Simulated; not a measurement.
# Li2CuO2: which magnetic order is lowest

Aim: find out whether Li2CuO2 carries moments, and which collinear order costs least.

Program: an electronic-structure code. Level of theory: PBE with U = 6 eV on Cu d; plane-wave spin-polarised DFT, collinear, PAW, self-consistent single point; PAW set soft_1. Results are calculated unless marked as measured.

**What experiment says.**

For Li2CuO2, orthorhombic Immm (polycrystalline, earlier study, 1.5 K), “Oxygen Moment Formation and Canting in Li2CuO2” (2003, arxiv:cond-mat/0308209) quotes earlier work: moment (ordered moment attributed solely to Cu) 0.96 ± 0.04 μB [earlier literature powder value; whole moment attributed to Cu, oxygen moment neglected].

Most raw output is cut from this account.

In doubt: couplings from runs with rigid moments are approximate, which bears on exchange couplings and what follows from them.

### 1. Set-up

It takes space group Immm (No. 71, orthorhombic). Conventional cell: a = 2.860 Å, b = 3.654 Å, c = 9.377 Å, α = 90.00°, β = 90.00°, γ = 90.00°. Nearest to Li lie 4 O at 1.94 to 1.97 Å. Cu has 4 O at 1.96 Å nearest. O has 4 Li at 1.94 to 1.97 Å and 2 Cu at 1.96 Å nearest. Farther neighbours and most contacts between anions are not listed.

### 2. Start 1: ferro +

A self-consistent run from these starting moments shows which magnetic state they lead to.

All moments start parallel, the simplest order.

The input, input.yaml:

```yaml
crystal:
  lattice:
    - [-1.43011, 1.827235, 4.6887]
    - [1.43011, -1.827235, 4.6887]
    - [1.43011, 1.827235, -4.6887]
  atoms:
    - { symbol: Li, position: [0.7869, 0.2869, 0.5] }
    - { symbol: Li, position: [0.2131, 0.7131, 0.5] }
    - { symbol: Cu, position: [0.5, 0.0, 0.5], spin: 1.0 }
    - { symbol: O, position: [0.3577, 0.3577, 0.0] }
    - { symbol: O, position: [0.6423, 0.6423, 0.0] }
magnetization:
  spin_polarized: true
kpoints:
  mp_grid: { grid: [10, 10, 10] }
hamiltonian:
  xc: pbe
  hubbard:
    sites: [{ species: Cu, l: d, u_eff: 6.0 }]
    projectors: ortho-atomic
  pseudopotentials: { kind: paw, paw: { folder: soft_1 } }
scf:
  occupations: { method: fermi_dirac, width: 0.05 }
checkpoint:
  write: ground.run
  compress: false
  write_wavefunctions: false
  write_every: 100000
```

Run with:

```console
dft run input.yaml --threads 4 --pin off --max-ram 8192MiB --backend cpu --events-out ev --progress --plain --runs-dir out
```

Wall time 8.5 s (4 threads of Arm Neoverse V2, shared host); peak memory 0.69 GiB; 33 s of CPU time.

Site moment by atom:

```csv
atom,site moment (μB)
Li1,0.005
Li2,0.005
Cu3,0.599
O4,0.180
O5,0.180
```

The run ends ferromagnetic, with moments up to 0.599 μB.

### 3. Start 2: antiferro q=(1/2,1/2,1/2) +−

Wavevectors q are in fractions of the reciprocal vectors of the first cell as typed.

Now an order with opposed moments, at the same cutoff and smearing.

To compare like with like, the orbital state of the lowest run so far is carried over.

The cell is doubled to 10 atoms to hold this order.

The input, input.yaml:

```yaml
crystal:
  lattice:
    - [-2.86022, 3.65447, 9.3774]
    - [0.0, 0.0, 9.3774]
    - [0.0, 3.65447, 0.0]
  atoms:
    - { symbol: Li, position: [0.0, 0.2869, 0.5] }
    - { symbol: Li, position: [0.5, 0.2869, 0.5] }
    - { symbol: Li, position: [0.5, 0.7131, 0.5] }
    - { symbol: Li, position: [0.0, 0.7131, 0.5] }
    - { symbol: Cu, position: [0.0, 0.0, 0.5], spin: 1.0 }
    - { symbol: Cu, position: [0.5, 0.0, 0.5], spin: -1.0 }
    - { symbol: O, position: [0.0, 0.3577, 0.0] }
    - { symbol: O, position: [0.5, 0.3577, 0.0] }
    - { symbol: O, position: [0.0, 0.6423, 0.0] }
    - { symbol: O, position: [0.5, 0.6423, 0.0] }
magnetization:
  spin_polarized: true
kpoints:
  mp_grid: { grid: [5, 10, 10] }
hamiltonian:
  xc: pbe
  hubbard:
    occupation_matrices:
      a2_more:
        matrix:
          - [0.9956, 0.0, 0.0, -0.0062, 0.0]
          - [0.0, 0.9946, 0.0, 0.0, 0.0]
          - [0.0, 0.0, 0.998, 0.0, 0.0]
          - [-0.0062, 0.0, 0.0, 0.9825, 0.0]
          - [0.0, 0.0, 0.0, 0.0, 0.998]
      a2_less:
        matrix:
          - [0.995, 0.0, 0.0, -0.0074, 0.0]
          - [0.0, 0.4652, 0.0, 0.0, 0.0]
          - [0.0, 0.0, 0.998, 0.0, 0.0]
          - [-0.0074, 0.0, 0.0, 0.9799, 0.0]
          - [0.0, 0.0, 0.0, 0.0, 0.998]
    sites:
      - { site: 4, l: d, u_eff: 6.0, starting_ns: [{ spin: up, occupation_matrix: a2_more }, { spin: down, occupation_matrix: a2_less }] }
      - { site: 5, l: d, u_eff: 6.0, starting_ns: [{ spin: up, occupation_matrix: a2_less }, { spin: down, occupation_matrix: a2_more }] }
    projectors: ortho-atomic
  pseudopotentials: { kind: paw, paw: { folder: soft_1 } }
scf:
  occupations: { method: fermi_dirac, width: 0.05 }
  lower_state_search: "off"
checkpoint:
  write: ground.run
  compress: false
  write_wavefunctions: false
  write_every: 100000
```

Run time: 9.6 s. Hardware: 4 threads; peak memory 1.1 GiB; 37 s of CPU time.

Site moment by atom:

```csv
atom,site moment (μB)
Li1,0.005
Li2,-0.005
Li3,-0.005
Li4,0.005
Cu5,0.594
Cu6,-0.594
O7,-0.171
O8,0.171
O9,-0.171
O10,0.171
```

The run ends antiferromagnetic, with moments up to 0.594 μB, 1.08 meV an atom below the first run in free energy.

### 4. Order 3, typed as antiferro q=(0,1/2,0) +−

The shells start from the occupation matrices of the lowest run so far, in the hope that the orders share one orbital state.

The cell is doubled to 10 atoms to hold this order.

This run holds the same structure in another cell (a 10.463 → 5.231 Å, b 9.377 → 10.463 Å, c 3.654 → 5.231 Å, α 90.0 → 148.3°, β 69.6 → 139.1°, γ 26.3 → 52.7°).

The input, input.yaml:

```yaml
crystal:
  lattice:
    - [-1.43011, 1.827235, 4.6887]
    - [2.86022, -3.65447, 9.3774]
    - [1.43011, 1.827235, -4.6887]
  atoms:
    - { symbol: Li, position: [0.7869, 0.14345, 0.5] }
    - { symbol: Li, position: [0.7869, 0.64345, 0.5] }
    - { symbol: Li, position: [0.2131, 0.35655, 0.5] }
    - { symbol: Li, position: [0.2131, 0.85655, 0.5] }
    - { symbol: Cu, position: [0.5, 0.0, 0.5], spin: 1.0 }
    - { symbol: Cu, position: [0.5, 0.5, 0.5], spin: -1.0 }
    - { symbol: O, position: [0.3577, 0.17885, 0.0] }
    - { symbol: O, position: [0.3577, 0.67885, 0.0] }
    - { symbol: O, position: [0.6423, 0.32115, 0.0] }
    - { symbol: O, position: [0.6423, 0.82115, 0.0] }
magnetization:
  spin_polarized: true
kpoints:
  mp_grid: { grid: [10, 5, 10] }
hamiltonian:
  xc: pbe
  hubbard:
    occupation_matrices:
      a2_more:
        matrix:
          - [0.9955, 0.0, 0.0, -0.0062, 0.0]
          - [0.0, 0.9941, 0.0, 0.0, 0.0]
          - [0.0, 0.0, 0.998, 0.0, 0.0]
          - [-0.0062, 0.0, 0.0, 0.9824, 0.0]
          - [0.0, 0.0, 0.0, 0.0, 0.998]
      a2_less:
        matrix:
          - [0.995, 0.0, 0.0, -0.0073, 0.0]
          - [0.0, 0.4684, 0.0, 0.0, 0.0]
          - [0.0, 0.0, 0.998, 0.0, 0.0]
          - [-0.0073, 0.0, 0.0, 0.9798, 0.0]
          - [0.0, 0.0, 0.0, 0.0, 0.998]
    sites:
      - { site: 4, l: d, u_eff: 6.0, starting_ns: [{ spin: up, occupation_matrix: a2_more }, { spin: down, occupation_matrix: a2_less }] }
      - { site: 5, l: d, u_eff: 6.0, starting_ns: [{ spin: up, occupation_matrix: a2_less }, { spin: down, occupation_matrix: a2_more }] }
    projectors: ortho-atomic
  pseudopotentials: { kind: paw, paw: { folder: soft_1 } }
scf:
  occupations: { method: fermi_dirac, width: 0.05 }
  lower_state_search: "off"
checkpoint:
  write: ground.run
  compress: false
  write_wavefunctions: false
  write_every: 100000
```

It took 12 s on 4 threads; peak memory 1.2 GiB; 47 s of CPU time.

Site moment by atom:

```csv
atom,site moment (μB)
Li1,-0.006
Li2,0.006
Li3,0.006
Li4,-0.006
Cu5,0.600
Cu6,-0.600
O7,-0.003
O8,0.003
O9,0.003
O10,-0.003
```

The run ends antiferromagnetic, with moments up to 0.600 μB, 1.30 meV an atom above the first run in free energy.

### 5. Run 4 (antiferro q=(0,1/2,1/2) +−)

To compare like with like, the orbital state of the lowest run so far is carried over.

The cell is doubled to 10 atoms to hold this order.

This run holds the same structure in another cell (c 5.231 → 2.860 Å, α 148.3 → 74.1°, β 139.1 → 105.9°).

Changes to input.yaml since step 4:

```diff
@@ -4,10 +4,10 @@
     - [2.86022, -3.65447, 9.3774]
-    - [1.43011, 1.827235, -4.6887]
+    - [2.86022, 0.0, 0.0]
   atoms:
-    - { symbol: Li, position: [0.7869, 0.14345, 0.5] }
-    - { symbol: Li, position: [0.7869, 0.64345, 0.5] }
-    - { symbol: Li, position: [0.2131, 0.35655, 0.5] }
-    - { symbol: Li, position: [0.2131, 0.85655, 0.5] }
-    - { symbol: Cu, position: [0.5, 0.0, 0.5], spin: 1.0 }
-    - { symbol: Cu, position: [0.5, 0.5, 0.5], spin: -1.0 }
+    - { symbol: Li, position: [0.7869, 0.89345, 0.5] }
+    - { symbol: Li, position: [0.7869, 0.39345, 0.5] }
+    - { symbol: Li, position: [0.2131, 0.10655, 0.5] }
+    - { symbol: Li, position: [0.2131, 0.60655, 0.5] }
+    - { symbol: Cu, position: [0.5, 0.75, 0.5], spin: 1.0 }
+    - { symbol: Cu, position: [0.5, 0.25, 0.5], spin: -1.0 }
     - { symbol: O, position: [0.3577, 0.17885, 0.0] }
```

Elapsed: 14 s, on 4 threads; peak memory 1.3 GiB; 54 s of CPU time.

The run ends antiferromagnetic, with moments up to 0.597 μB, 0.676 meV an atom below the first run in free energy.

### 6. Start 5: antiferro q=(0,0,1/2) +−

The shells start from the occupation matrices of the lowest run so far, in the hope that the orders share one orbital state.

This order needs a doubled cell of 10 atoms.

This run holds the same structure in another cell (b 10.463 → 5.231 Å, c 2.860 → 10.463 Å, α 74.1 → 148.3°, β 105.9 → 139.1°).

input.yaml, the sections that differ from step 5:

```yaml
crystal:
  lattice:
    - [-1.43011, 1.827235, 4.6887]
    - [1.43011, -1.827235, 4.6887]
    - [2.86022, 3.65447, -9.3774]
  atoms:
    - { symbol: Li, position: [0.7869, 0.2869, 0.25] }
    - { symbol: Li, position: [0.7869, 0.2869, 0.75] }
    - { symbol: Li, position: [0.2131, 0.7131, 0.25] }
    - { symbol: Li, position: [0.2131, 0.7131, 0.75] }
    - { symbol: Cu, position: [0.5, 0.0, 0.25], spin: 1.0 }
    - { symbol: Cu, position: [0.5, 0.0, 0.75], spin: -1.0 }
    - { symbol: O, position: [0.3577, 0.3577, 0.0] }
    - { symbol: O, position: [0.3577, 0.3577, 0.5] }
    - { symbol: O, position: [0.6423, 0.6423, 0.0] }
    - { symbol: O, position: [0.6423, 0.6423, 0.5] }
kpoints:
  mp_grid: { grid: [10, 10, 5] }
# magnetization, hamiltonian, scf, checkpoint: as in step 5
```

Elapsed: 13 s, on 4 threads; peak memory 1.2 GiB; 49 s of CPU time.

The run ends antiferromagnetic, with moments up to 0.601 μB, 1.30 meV an atom above the first run in free energy.

### 7. Start 6: ferro +

An open shell under U can end in several orbital states, so this order is run again from the occupation matrices of the lowest run so far.

The input, input.yaml:

```yaml
crystal:
  lattice:
    - [-1.43011, 1.827235, 4.6887]
    - [1.43011, -1.827235, 4.6887]
    - [1.43011, 1.827235, -4.6887]
  atoms:
    - { symbol: Li, position: [0.7869, 0.2869, 0.5] }
    - { symbol: Li, position: [0.2131, 0.7131, 0.5] }
    - { symbol: Cu, position: [0.5, 0.0, 0.5], spin: 1.0 }
    - { symbol: O, position: [0.3577, 0.3577, 0.0] }
    - { symbol: O, position: [0.6423, 0.6423, 0.0] }
magnetization:
  spin_polarized: true
kpoints:
  mp_grid: { grid: [10, 10, 10] }
hamiltonian:
  xc: pbe
  hubbard:
    occupation_matrices:
      a2_more:
        matrix:
          - [0.9955, 0.0, 0.0, -0.0062, 0.0]
          - [0.0, 0.9941, 0.0, 0.0, 0.0]
          - [0.0, 0.0, 0.998, 0.0, 0.0]
          - [-0.0062, 0.0, 0.0, 0.9824, 0.0]
          - [0.0, 0.0, 0.0, 0.0, 0.998]
      a2_less:
        matrix:
          - [0.995, 0.0, 0.0, -0.0073, 0.0]
          - [0.0, 0.4684, 0.0, 0.0, 0.0]
          - [0.0, 0.0, 0.998, 0.0, 0.0]
          - [-0.0073, 0.0, 0.0, 0.9798, 0.0]
          - [0.0, 0.0, 0.0, 0.0, 0.998]
    sites:
      - { site: 2, l: d, u_eff: 6.0, starting_ns: [{ spin: up, occupation_matrix: a2_more }, { spin: down, occupation_matrix: a2_less }] }
    projectors: ortho-atomic
  pseudopotentials: { kind: paw, paw: { folder: soft_1 } }
scf:
  occupations: { method: fermi_dirac, width: 0.05 }
  lower_state_search: "off"
checkpoint:
  write: ground.run
  compress: false
  write_wavefunctions: false
  write_every: 100000
```

Elapsed: 7.3 s, on 4 threads; peak memory 0.68 GiB.

The run ends ferromagnetic, with moments up to 0.599 μB.

It ends on the same state as the earlier run of this order.

### 8. The states side by side

Lowest of the starts tried; no proof of the ground state. Ranking, by row:

```csv
typed order,final state,order kept,energy over the lowest (meV an atom),energy (meV a magnetic atom),largest moment (μB),net moment (μB a cell),atoms
"antiferro q=(1/2,1/2,1/2) +-",antiferromagnetic,yes,0,0,0.594,0,10
"antiferro q=(0,1/2,1/2) +-",antiferromagnetic,yes,0.407,2.036,0.597,0,10
ferro +,ferromagnetic,yes,1.083,5.415,0.599,1,5
"antiferro q=(0,0,1/2) +-",antiferromagnetic,yes,2.386,11.93,0.601,0,10
"antiferro q=(0,1/2,0) +-",antiferromagnetic,yes,2.387,11.94,0.6,0,10
```

### 9. Do the couplings give these energies?

Couplings from a run on the lowest state (rigid moments), for some of the shells:

```csv
pair,distance (Å),mean J (meV),range within the shell (meV)
Cu–Cu,2.86,-1.54,0
Cu–Cu,3.65,0.00854,0
Cu–Cu,4.64,-0.0299,0
Cu–Cu,5.23,-0.0415,0
Cu–Cu,5.72,-1.54,0
Cu–Cu,6.61,-0.319,0
Cu–Cu,6.79,-0.00169,0
Cu–Cu,7.31,-8.6e-4,0
```

With E = −Σ J e·e over ordered pairs, summed pair by pair out to 11.58 Å, the orders cost (meV a magnetic atom):

```csv
typed order,self-consistent,from the couplings
"antiferro q=(1/2,1/2,1/2) +-",0.0,0.0
"antiferro q=(0,1/2,1/2) +-",2.0,2.7
ferro +,5.4,5.8
"antiferro q=(0,0,1/2) +-",11.9,-3.5
"antiferro q=(0,1/2,0) +-",11.9,-3.7
```

### 10. What came out

| Quantity | Value |
| --- | --- |
| lowest state found | antiferromagnetic (typed antiferro q=(1/2,1/2,1/2) +−) |
| largest site moment in that state | 0.594 μB |
| net moment a cell in that state | 0 μB |
| next state | antiferromagnetic, 2.04 meV a magnetic atom higher |

In words: Of the runs that finished, the antiferromagnetic state from the start «antiferro q=(1/2,1/2,1/2) +−» lies lowest, with moments up to 0.594 μB, 2.0 meV a magnetic atom below the next, another antiferromagnetic state. The moments on Cu change by no more than 2 % between the orders, so they keep their size. A coupling run on the lowest state with moments reads a negative rotation (-18 meV a cell at q = (0.29, 0.00, 0.00) of its cell, a point of a coarse mesh), so another order, collinear or not, may lie lower; for orders in the ranking the self-consistent energies outweigh this reading. The couplings rank the orders otherwise than the self-consistent runs; why was not tested.

To bear in mind: Only the starts of this study were tried, which is no proof of the ground state: further patterns and wavevectors are not in the ranking. Computed site moments are spin alone, inside a sphere; measured ones hold the orbital part as well. The cell is a database entry; whether it is the phase that this substance takes at low temperature was not checked, so the results belong to this structure alone. The program's own search for lower states was off in the run that this rests on.

Calculation against experiment:

```
        quantity  measured  PBE with U = 6 eV on Cu d
moment (Cu) (μB)      0.96             0.59 (-38.2 %)
```

Measured values from arxiv:cond-mat/0308209 (2003).

How well it matches: The moment is off by -38.2 %. No cell relaxation is part of this session.

[Logs and program files are shortened in this print: banners, set-up blocks, solver, clock and traceback lines can be left out without a mark of their own.]

[Logs are printed without paths, hosts, clocks, repeated set-up lines and the standing remarks that a program may print on its own settings, such as how far it seeks lower states.]

[Hosts, paths, dates, database ids (printed as entryN), source tags and the programs' standing remarks are cut or masked in the printed files.]

[Where a cell is said to come from a database of computed structures, the database is the Materials Project.]
